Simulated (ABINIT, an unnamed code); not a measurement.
An input for ABINIT 10.8.3.22 (patched build) (BeTe (F-43m)):

```
acell 3*1.0 Angstrom
rprim 
  -0.000000000000 2.770000000000 2.770000000000
  2.770000000000 -0.000000000000 2.770000000000
  2.770000000000 2.770000000000 -0.000000000000
ntypat 2
znucl 4 52
natom 2
typat 1 2
xred 
  0.000000000000 0.000000000000 0.000000000000
  0.250000000000 0.250000000000 0.250000000000
pp_dirpath "pseudos"
pseudos "Be.upf, Te.upf"
ecut 38
ngkpt 4 4 4
nshiftk 1
shiftk 0 0 0
kptopt 1
chksymbreak 0
istwfk *1
occopt 1
irdwfk 1
optdriver 3
nband 38
ecuteps 4.2
inclvkb 2
awtr 1
symchi 1
indata_prefix "in"
outdata_prefix "out"
tmpdata_prefix "tmp"
```

The database entry behind the starting cell differs from later determinations by our own check (an axis about 1.5 % short against later determinations), so it need not match the best structure at ambient conditions.

```sh
abinit run.abi > log
```

**Question.** How long will it take on 1 MPI rank of Intel Xeon Platinum 8259CL at 2.50GHz (Skylake/Cascade Lake), shared host, and how much memory?

It took 20 s; on shared hardware allow 9.8 s to 39 s. Peak host memory was 0.19 GiB.

[Paths, hosts, dates, memory and timing lines, banners, echoed tables and standing remarks are left out of the program output.]

[Logs are printed without paths, hosts, clocks, repeated set-up lines and the standing remarks that a program may print on its own settings, such as how far it seeks lower states.]

[Runs of the session that timed out or met a known fault of the program may be left out.]

[Hosts, paths, dates, database ids (printed as entryN), source tags and the programs' standing remarks are cut or masked in the printed files.]

[G0W0 gaps are taken among the corrected bands and points alone; a level outside them can change the order at an edge.]

[Where the unnamed code stands beside ABINIT at settings called matched, ABINIT's density can come from a denser mesh and the files from another edition; pairs whose starting gaps differed by over 0.03 eV were left out, so agreement reads better than it is.]
